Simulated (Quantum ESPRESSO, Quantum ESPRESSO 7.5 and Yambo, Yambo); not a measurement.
# Excitons of TePb (Fm-3m): kernels and approximations

How far does the k mesh set the exciton binding of TePb (Fm-3m)?

Program: Quantum ESPRESSO 7.5 and Yambo 5.3.0. Level of theory: PBE and many-body steps on it, plane waves. Results are calculated unless marked as measured.

## (1) The starting structure

It takes space group Fm-3m (No. 225, cubic). Conventional cell: a = 6.462 Å, b = 6.462 Å, c = 6.462 Å, α = 90.00°, β = 90.00°, γ = 90.00°. Nearest to Te lie 6 Pb at 3.23 Å. Nearest to Pb lie 6 Te at 3.23 Å. Farther neighbours and most contacts between anions are not listed.

The cell and positions come from the Crystallography Open Database and are kept as given unless a step says otherwise. Spin-orbit coupling is left out unless a step names it.

## (2) Empty states on the mesh, 4×4×4 mesh, 122 bands

This step: Quantum ESPRESSO 7.5; DFT, PBE, plane waves, norm-conserving pseudopotentials.

The sums over transitions need many empty states on a uniform mesh; this step solves for them.

File pw.in:

```
&control
  calculation = 'nscf'
  prefix = 'x'
  outdir = 'o'
  pseudo_dir = 'pseudo'
/
&system
  ibrav = 0
  nat = 2
  ntyp = 2
  ecutwfc = 88.0
  nbnd = 122
  force_symmorphic = .true.
/
&electrons
  conv_thr = 1e-9
  electron_maxstep = 80
  diago_full_acc = .true.
  diago_thr_init = 5e-6
/
ATOMIC_SPECIES
  Te 127.6 Te.upf
  Pb 207.2 Pb.upf
CELL_PARAMETERS angstrom
  -0.0000000000 3.2310000000 3.2310000000
  3.2310000000 0.0000000000 3.2310000000
  3.2310000000 3.2310000000 0.0000000000
ATOMIC_POSITIONS crystal
  Te 0.5000000000 0.5000000000 0.5000000000
  Pb 0.0000000000 0.0000000000 0.0000000000
K_POINTS automatic
  4 4 4 0 0 0
```

On the command line:

```bash
$ OMP_NUM_THREADS=1 mpirun -n 8 pw.x -nk 4 -in pw.in > pw.out
```

Log:

```text
Program PWSCF v.7.5 starts

     This program is part of the open-source Quantum ESPRESSO suite
     for quantum simulation of materials; please cite
         "P. Giannozzi et al., J. Phys.:Condens. Matter 21 395502 (2009);
         "P. Giannozzi et al., J. Phys.:Condens. Matter 29 465901 (2017);
         "P. Giannozzi et al., J. Chem. Phys. 152 154105 (2020);
     in publications or presentations arising from this work. More details at

     Atomic positions and unit cell read from directory:
     o/x.save/

     Message from routine setup:
[...]
-148.2927-129.0559 -98.3157 -98.3157 -98.3157 -70.7414 -70.7414 -70.7414
[...]
50.5798  50.7816  50.7900  51.1803  51.1803  53.0529  53.0529  53.1884
     [... 4 further rows ...]
    72.5589  73.1730  73.1730  73.9039  75.3660  75.3660  75.4146  76.2498
    76.8138  76.8140

          k = 0.3536 0.0000 0.0000 (  6374 PWs)   bands (ev):

     [... further k-points ...]

     highest occupied, lowest unoccupied level (ev):    10.5849   11.3227

     XML data file, pseudopotentials, collected wavefunctions

=------------------------------------------------------------------------------=
   JOB DONE.
=------------------------------------------------------------------------------=
```

The job ended after 12 s (8 MPI ranks of Arm Neoverse V1, shared host; peak memory 0.66 GiB).

Numbers from this step:

* gap: 0.7378 eV
* k of the valence top: 0, 0, -0.5
* k of the conduction bottom: 0, 0, -0.5
* least direct gap: 0.7378 eV
* k points computed: 8
* lowest point of the top converged band, above the valence top: 63.8425 eV

On this mesh the gap is 0.738 eV.

The density comes from a self-consistent run that is not shown.

## (3) Conversion and set-up

This step: Yambo 5.3.0; conversion and set-up on PBE, plane waves, norm-conserving pseudopotentials.

The states are converted to the many-body program's format and the q mesh is built.

On the command line:

```bash
$ (cd o/x.save; p2y > p2y.log; mv SAVE ../..); yambo > setup.log
```

Log:

```text
 Yambo, version 5.3.0

 [02] CORE Variables Setup
 =========================

  [02.01] Unit cells
  ==================

  Cell kind             :  FCC
  Atoms in the cell     :  Te  Pb
  number of Te atoms    :  1
  number of Pb atoms    :  1

  List of atomic masses
  Mass of Te    :  127.6000
  Mass of Pb    :  207.2000

  List of atomic coordinates    : [cc]
  Te1       :  6.105705  6.105705  6.105705  order 1
  Pb1       :  0.000000  0.000000  0.000000  order 2

  Alat factors          :  6.105705  6.105705  6.105705 [a.u.]
  Direct lattice volume :  455.2369 [a.u.]
[...]
==========================================

 IBZ Q-points                                      :   8
 BZ  Q-points                                      :   64

 K/Q-points units:
 rlu = crystal or reduced units; cc = cartesian coordinates; iku = interal k-units

 Q [1]          [rlu]:  0.000000  0.000000  0.000000
 Q [2]          [rlu]:  0.12654E-17  0.12654E-17  0.25000
 Q [3]          [rlu]: -0.25308E-17 -0.25308E-17 -0.50000
[...]
Q [7]          [rlu]: -0.14476E-16 -0.50000     -0.50000
 Q [8]          [rlu]:  0.250000 -0.500000 -0.250000

  [03.01] X indexes
  =================

   [03.01.01] Sigma indexes
   ========================

 [06] Game Over & Game summary
```

## (4) Screening and self-energy, 4×4×4 mesh, 122 bands, screening to 149.7 eV

G0W0 replaces the xc potential by the self-energy, built once from these orbitals. Only a window of levels is corrected, while the sums run over the empty bands that the input names.

This step: G0W0 on PBE, plane waves, norm-conserving pseudopotentials.

File gw1.in:

```
HF_and_locXC
gw0
dyson
ppa
em1d
rim_cut
RandQpts= 1000000
RandGvec= 1 RL
EXXRLvcs= 88 Ry
VXCRLvcs= 352 Ry
Chimod= "HARTREE"
% BndsRnXp
 1 | 122 |
%
NGsBlkXp= 11 Ry
% LongDrXp
 1 | 1 | 1 |
%
% GbndRnge
 1 | 122 |
%
DysSolver= "n"
ExtendOut
PPAPntXp= 27.21138 eV
% QPkrange
 3 | 3 | 22 | 25 |
 1 | 1 | 22 | 25 |
%
```

On the command line:

```bash
$ OMP_NUM_THREADS=1 mpirun -n 8 yambo -F gw1.in -J gw1 -C gw1 > gw1.log
```

Log:

```text
 Yambo, version 5.3.0

 [02] CORE Variables Setup
 =========================

  [... cell, symmetries and grids as in the set-up ...]

  [02.05] Energies & Occupations
  ==============================

  [X] === General ===
  [X] Electronic Temperature                        :  0.000000  0.000000 [eV K]
  [X] Bosonic    Temperature                        :  0.000000  0.000000 [eV K]
  [X] Finite Temperature mode                       : no
  [X] El. density                                   :  0.68189E+24 [cm-3]
[...]
QP @ state[ 1 ] b range                          :  22  25
   QP @ state[ 2 ] K range                          :  3  3
   QP @ state[ 2 ] b range                          :  22  25
   GF energies kind                                 : Perdew, Burke & Ernzerhof(X)+Perdew, Burke & Ernzerhof(C)
   GF WF`s kind                                     : Perdew, Burke & Ernzerhof(X)+Perdew, Burke & Ernzerhof(C)
   Xs energies kind                                 : Perdew, Burke & Ernzerhof(X)+Perdew, Burke & Ernzerhof(C)
   Xs WF`s kind                                     : Perdew, Burke & Ernzerhof(X)+Perdew, Burke & Ernzerhof(C)

 [11] Game Over & Game summary
```

This step gave:

```
G0W0 gap on the points computed              : 0.8678 eV
starting gap on the mesh                     : 0.7378 eV
k of the valence top                         : 0, 0, -0.5
k of the conduction bottom                   : 0, 0, -0.5
least direct G0W0 gap on the computed points : 0.8678 eV
```

The gap on the mesh goes from 0.74 eV to 0.87 eV, a correction of +0.13 eV.

The gap opens by 0.130 eV; the next steps shift the empty bands rigidly by 0.130 eV.

## (5) Empty states on the mesh, 4×4×4 mesh, 38 bands

This step: Quantum ESPRESSO 7.5; DFT, PBE, plane waves, norm-conserving pseudopotentials.

Edit pw.in of step 2 so:

```diff
@@ -11,3 +11,3 @@
   ecutwfc = 88.0
-  nbnd = 122
+  nbnd = 38
   force_symmorphic = .true.
```

On the command line:

```bash
$ OMP_NUM_THREADS=1 mpirun -n 8 pw.x -nk 4 -in pw.in > pw.out
```

Log:

```text
[banner, memory and clock lines left out]
Program PWSCF v.7.5 starts

     Atomic positions and unit cell read from directory:
     o/x.save/

     Message from routine setup:
     using ibrav=0 with symmetry is DISCOURAGED, use correct ibrav instead

     bravais-lattice index     =            0
     lattice parameter (alat)  =       8.6348  a.u.
     unit-cell volume          =     455.2369 (a.u.)^3
     number of atoms/cell      =            2
     number of atomic types    =            2
     number of electrons       =        46.00
[...]
21.4874  25.0244  25.0245  25.6057  29.4066  30.4355

          k =-0.3536-0.3536 0.3536 (  6322 PWs)   bands (ev):

  -148.2927-129.0559 -98.3157 -98.3157 -98.3157 -70.7414 -70.7414 -70.7414
[...]
-6.1175  -6.1175  -0.0035   1.9991   9.6966   9.6966  10.5849  11.3227
    11.8610  11.8610  18.9745  19.8801  19.9346  19.9346  21.1080  21.1080
    25.5325  25.5325  26.6800  26.9439  26.9439  27.2490

          k = 0.3536 0.0000 0.0000 (  6374 PWs)   bands (ev):

     [... further k-points ...]

     highest occupied, lowest unoccupied level (ev):    10.5849   11.3227

     XML data file, pseudopotentials, collected wavefunctions
```

Elapsed: 2.7 s, on 8 MPI ranks; peak memory 0.47 GiB.

This step gave:

```yaml
gap: 0.7378 eV
k_of_the_valence_top: 0, 0, -0.5
k_of_the_conduction_bottom: 0, 0, -0.5
least_direct_gap: 0.7378 eV
k_points_computed: 8
lowest_point_of_the_top_converged_band_above_the_valence_top: 15.70 eV
```

On this mesh the gap is 0.738 eV.

## (6) Conversion and set-up

This step: Yambo 5.3.0; conversion and set-up on PBE, plane waves, norm-conserving pseudopotentials.

On the command line:

```bash
$ (cd o/x.save; p2y > p2y.log; mv SAVE ../..); yambo > setup.log
```

Log:

```text
 Yambo, version 5.3.0

 [02] CORE Variables Setup
 =========================

  [02.01] Unit cells
  ==================

  Cell kind             :  FCC
  Atoms in the cell     :  Te  Pb
  number of Te atoms    :  1
  number of Pb atoms    :  1

  List of atomic masses
  Mass of Te    :  127.6000
  Mass of Pb    :  207.2000

  List of atomic coordinates    : [cc]
  Te1       :  6.105705  6.105705  6.105705  order 1
  Pb1       :  0.000000  0.000000  0.000000  order 2

  Alat factors          :  6.105705  6.105705  6.105705 [a.u.]
  Direct lattice volume :  455.2369 [a.u.]
[...]
==========================================

 IBZ Q-points                                      :   8
 BZ  Q-points                                      :   64

 K/Q-points units:
 rlu = crystal or reduced units; cc = cartesian coordinates; iku = interal k-units

 Q [1]          [rlu]:  0.000000  0.000000  0.000000
 Q [2]          [rlu]:  0.12654E-17  0.12654E-17  0.25000
 Q [3]          [rlu]: -0.25308E-17 -0.25308E-17 -0.50000
[...]
Q [7]          [rlu]: -0.14476E-16 -0.50000     -0.50000
 Q [8]          [rlu]:  0.250000 -0.500000 -0.250000

  [03.01] X indexes
  =================

   [03.01.01] Sigma indexes
   ========================

 [06] Game Over & Game summary
```

(Part 1 of 4 ends here.)

[Paths, hosts, dates, memory and timing lines, banners, echoed tables and standing remarks are left out of the program output.]

[Logs are printed without paths, hosts, clocks, repeated set-up lines and the standing remarks that a program may print on its own settings, such as how far it seeks lower states.]

[Runs of the session that timed out or met a known fault of the program may be left out.]

[Hosts, paths, dates, database ids (printed as entryN), source tags and the programs' standing remarks are cut or masked in the printed files.]
